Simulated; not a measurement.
# NaNbO3 (Lueshite): converging the G0W0 gap

Wanted: a G0W0 gap for NaNbO3 (Lueshite) that is converged in bands and cutoff, or an estimate of the limit.

Calculated with an electronic-structure code; G0W0 on LDA, plane waves, PAW.

This is a report of a sequence of runs, with most program output left out.

The database entry behind the starting cell is an old determination (1925), so it need not match the best structure at ambient conditions.

### Step 1. Starting point

It takes space group Pm-3m (No. 221, cubic). The conventional cell has a = 3.906 Å, b = 3.906 Å, c = 3.906 Å, α = 90.00°, β = 90.00°, γ = 90.00°. Nearest to Na lie 12 O at 2.76 Å. Nearest to Nb lie 6 O at 1.95 Å. Nearest to O lie 2 Nb at 1.95 Å and 4 Na at 2.76 Å. Farther neighbours and most contacts between anions are not listed.

The cell and positions come from the Crystallography Open Database and are kept as given unless a step says otherwise. The default PAW set here is soft_1. Its files were made with PBE; for other functionals the partial waves and projectors stay those of PBE.

### Step 2. 77 empty bands, screening to 69 eV

G0W0 replaces the xc potential by the self-energy, built once from these orbitals. Only a window of levels is corrected, while the sums run over the empty bands that the input names.

input.yaml

```yaml
crystal:
  lattice:
    - [3.906, 0.0, 0.0]
    - [0.0, 3.906, 0.0]
    - [0.0, 0.0, 3.906]
  atoms:
    - { symbol: Na, position: [0.0, 0.0, 0.0] }
    - { symbol: Nb, position: [0.5, 0.5, 0.5] }
    - { symbol: O, position: [0.5, 0.5, 0.0] }
    - { symbol: O, position: [0.0, 0.5, 0.5] }
    - { symbol: O, position: [0.5, 0.0, 0.5] }
kpoints:
  mp_grid: { grid: [4, 4, 4] }
hamiltonian:
  xc: lda
  pseudopotentials: { kind: paw, paw: { folder: "./paw" } }
scf:
  occupations: { method: fixed }
gw:
  n_empty_bands: 77
  ecut_chi: 69
  qp_bands: [v2, c2]
  qp_kpoints: band_edges
  screening: { model: contour_deformation }
```

Started as:

```console
$ dft run input.yaml --threads 3 --pin off --max-ram 92160MiB --backend cuda --events-out ev --progress --plain --runs-dir out --devices 1 --max-vram 13GiB
```

Elapsed: 17 s, on 1 × NVIDIA H100 80GB HBM3 (shared by 6 runs) with 3 threads of AMD EPYC 7R13 (Zen 3), shared host; peak memory 1 GiB; 5 s of CPU time.

This step gave:

```
bands summed                                 : 97
RPA ε∞ on this mesh (eigenvalues)            : 6.845, 6.845, 6.845
plane waves in the screening matrix          : 81
q-points in the mesh                         : 64
G0W0 gap on the mesh                         : 2.966 eV
k of the valence top                         : -0.5, -0.5, -0.5
k of the conduction bottom                   : 0, 0, 0
starting gap on the mesh                     : 1.656 eV
Z at the valence top                         : 0.7213
Z at the conduction bottom                   : 0.7778
least direct G0W0 gap on the computed points : 3.705 eV
```

The gap on the mesh goes from 1.66 eV to 2.97 eV, a correction of +1.31 eV. Between the two edge states, bare exchange in place of the xc potential would open the gap by 10.88 eV, and correlation takes back 9.57 eV.

### Step 3. 219 empty bands, screening to 138 eV

Bands and screening cutoff are moved together, since each hides the error of the other.

Changes to input.yaml since step 2:

```diff
@@ -19,4 +19,4 @@
 gw:
-  n_empty_bands: 77
-  ecut_chi: 69
+  n_empty_bands: 219
+  ecut_chi: 138
   qp_bands: [v2, c2]
```

Wall time 17 s (1 × NVIDIA H100 80GB HBM3 (shared by 6 runs) with 3 threads); peak memory 1.2 GiB.

Numbers from this step:

- bands summed: 239
- RPA ε∞ on this mesh (eigenvalues): 6.791, 6.791, 6.791
- plane waves in the screening matrix: 203
- q-points in the mesh: 64
- G0W0 gap on the mesh: 2.961 eV
- k of the valence top: -0.5, -0.5, -0.5
- k of the conduction bottom: 0, 0, 0
- starting gap on the mesh: 1.656 eV
- Z at the valence top: 0.7135
- Z at the conduction bottom: 0.7733
- least direct G0W0 gap on the computed points: 3.741 eV

Against the run with 4×4×4 mesh, 77 empty bands, screening to 69 eV, the gap moves by −0.005 eV.

### Step 4. 472 empty bands, screening to 230 eV

Changes to input.yaml since step 3:

```diff
@@ -19,4 +19,4 @@
 gw:
-  n_empty_bands: 219
-  ecut_chi: 138
+  n_empty_bands: 472
+  ecut_chi: 230.0
   qp_bands: [v2, c2]
```

The job ended after 26 s (1 × NVIDIA H100 80GB HBM3 (shared by 6 runs) with 3 threads; peak memory 1.5 GiB; 12 s of CPU time).

Numbers from this step:

```
bands summed                                 : 492
RPA ε∞ on this mesh (eigenvalues)            : 6.772, 6.772, 6.772
plane waves in the screening matrix          : 461
G0W0 gap on the mesh                         : 3.034 eV
k of the valence top                         : -0.5, -0.5, -0.5
k of the conduction bottom                   : 0, 0, 0
starting gap on the mesh                     : 1.656 eV
least direct G0W0 gap on the computed points : 3.839 eV
```

Against the run with 4×4×4 mesh, 219 empty bands, screening to 138 eV, the gap moves by +0.07 eV.

### Step 5. Changing the frequency model: 4×4×4 mesh, 472 empty bands, screening to 230 eV, plasmon pole

A plasmon pole stands in for the full frequency dependence of the screening; this run shows what that costs in accuracy.

Changes to input.yaml since step 4:

```diff
@@ -23,2 +23,2 @@
   qp_kpoints: band_edges
-  screening: { model: contour_deformation }
+  screening: { model: godby_needs }
```

Wall time 30 s (1 × NVIDIA H100 80GB HBM3 (shared by 6 runs) with 3 threads); peak memory 2 GiB.

This step gave:

- bands summed: 492
- plasmon-pole fit frequency: 30.42 eV
- RPA ε∞ on this mesh (eigenvalues): 6.772, 6.772, 6.772
- plane waves in the screening matrix: 461
- G0W0 gap on the mesh: 2.992 eV
- k of the valence top: -0.5, -0.5, -0.5
- k of the conduction bottom: 0, 0, 0
- starting gap on the mesh: 1.656 eV
- least direct G0W0 gap on the computed points: 3.802 eV

Against the run with 4×4×4 mesh, 472 empty bands, screening to 230 eV, the gap moves by −0.04 eV.

### Step 6. Changing the files and raising the bands: 4×4×4 mesh, 699 empty bands, screening to 299 eV, hard PAW files

Other atomic data (hard PAW) test the pseudisation: the cutoff goes from 420 to 930 eV, with the same valence electrons. Bands and screening cutoff change too, so the step is no clean test of the files.

input.yaml, the sections that differ from step 5:

```yaml
hamiltonian:
  xc: lda
  pseudopotentials: { kind: paw, source: dft }
gw:
  n_empty_bands: 699
  ecut_chi: 299.0
  qp_bands: [v2, c2]
  qp_kpoints: band_edges
  screening: { model: contour_deformation }
# crystal, kpoints, scf: as in step 5
```

Elapsed: 33 s, on 1 × NVIDIA H100 80GB HBM3 (shared by 6 runs) with 3 threads; peak memory 2.5 GiB; 40 s of CPU time.

Numbers from this step:

* bands summed: 719
* RPA ε∞ on this mesh (eigenvalues): 6.790, 6.790, 6.790
* plane waves in the screening matrix: 739
* G0W0 gap on the mesh: 3.096 eV
* k of the valence top: -0.5, -0.5, -0.5
* k of the conduction bottom: 0, 0, 0
* starting gap on the mesh: 1.645 eV
* least direct G0W0 gap on the computed points: 3.914 eV

Against the run with 4×4×4 mesh, 472 empty bands, screening to 230 eV, the gap moves by +0.06 eV.

### Step 7. The runs together

Times are wall times on 1 × NVIDIA H100 80GB HBM3 (shared by 6 runs) with 3 threads of AMD EPYC 7R13 (Zen 3), shared host, good to a factor of about two.

```csv
mesh,files,frequency,bands summed,cutoff (eV),start (eV),G0W0 (eV),time,host memory (GiB)
4×4×4,default PAW,contour deformation,97,69,1.656,2.966,17 s,1.0
4×4×4,default PAW,contour deformation,239,138,1.656,2.961,17 s,1.2
4×4×4,default PAW,contour deformation,492,230,1.656,3.034,26 s,1.5
4×4×4,default PAW,plasmon pole,492,230,1.656,2.992,30 s,2.0
4×4×4,hard PAW,contour deformation,719,299,1.645,3.096,33 s,2.5
```

How the two edges are built up, in eV (the quasiparticle level is the starting level plus Σx plus Σc less Vxc):

```csv
run,edge,start,Σx,Σc,Vxc,Z,QP
97 bands,valence top,7.40,-26.07,4.88,-21.25,0.72,7.46
97 bands,conduction bottom,9.06,-12.68,-4.69,-18.74,0.78,10.43
239 bands,valence top,7.40,-26.07,4.57,-21.25,0.71,7.15
239 bands,conduction bottom,9.06,-12.68,-5.01,-18.74,0.77,10.12
492 bands,valence top,7.40,-26.07,4.36,-21.25,0.71,6.95
492 bands,conduction bottom,9.06,-12.68,-5.14,-18.74,0.77,9.98
```

### Step 8. Results

| Item | Value |
| --- | --- |
| 97 bands, 69 eV | 2.966 eV |
| 239 bands, 138 eV | 2.961 eV |
| 492 bands, 230 eV | 3.034 eV |
| mesh and start | 4×4×4, LDA |

What this shows: From 97 to 492 bands the gap moves by +0.07 eV. Σc changes by −0.52 eV at the valence top and −0.45 eV at the conduction bottom, so the levels themselves move more than the gap between them. The gap turns back along the series, so no limit is drawn from it. The plasmon-pole model gives −0.04 eV against contour deformation, 3 % of the correction, and saved no time in this program. With hard PAW files and 719 bands the gap is 3.10 eV. The 4×4×4 mesh is coarse for this cell (its supercell is 16 Å along the shortest edge). The RPA ε∞ on it, from the LDA start, is 6.77; such meshes misread the long-range screening, most where the gap is narrow. This is the ideal cubic cell; many perovskites, halides above all, are cubic only on average, and local tilts or off-centring can widen the gap. The many-body steps are scalar-relativistic: spin-orbit coupling is not in them.

[Paths, hosts, dates, memory and timing lines, banners, echoed tables and standing remarks are left out of the program output.]

[Logs are printed without paths, hosts, clocks, repeated set-up lines and the standing remarks that a program may print on its own settings, such as how far it seeks lower states.]

[Runs of the session that timed out or met a known fault of the program may be left out.]

[Cells called generated may have been cut or substituted from an entry of the Crystallography Open Database or the Materials Project.]

[Hosts, paths, dates, database ids (printed as entryN), source tags and the programs' standing remarks are cut or masked in the printed files.]
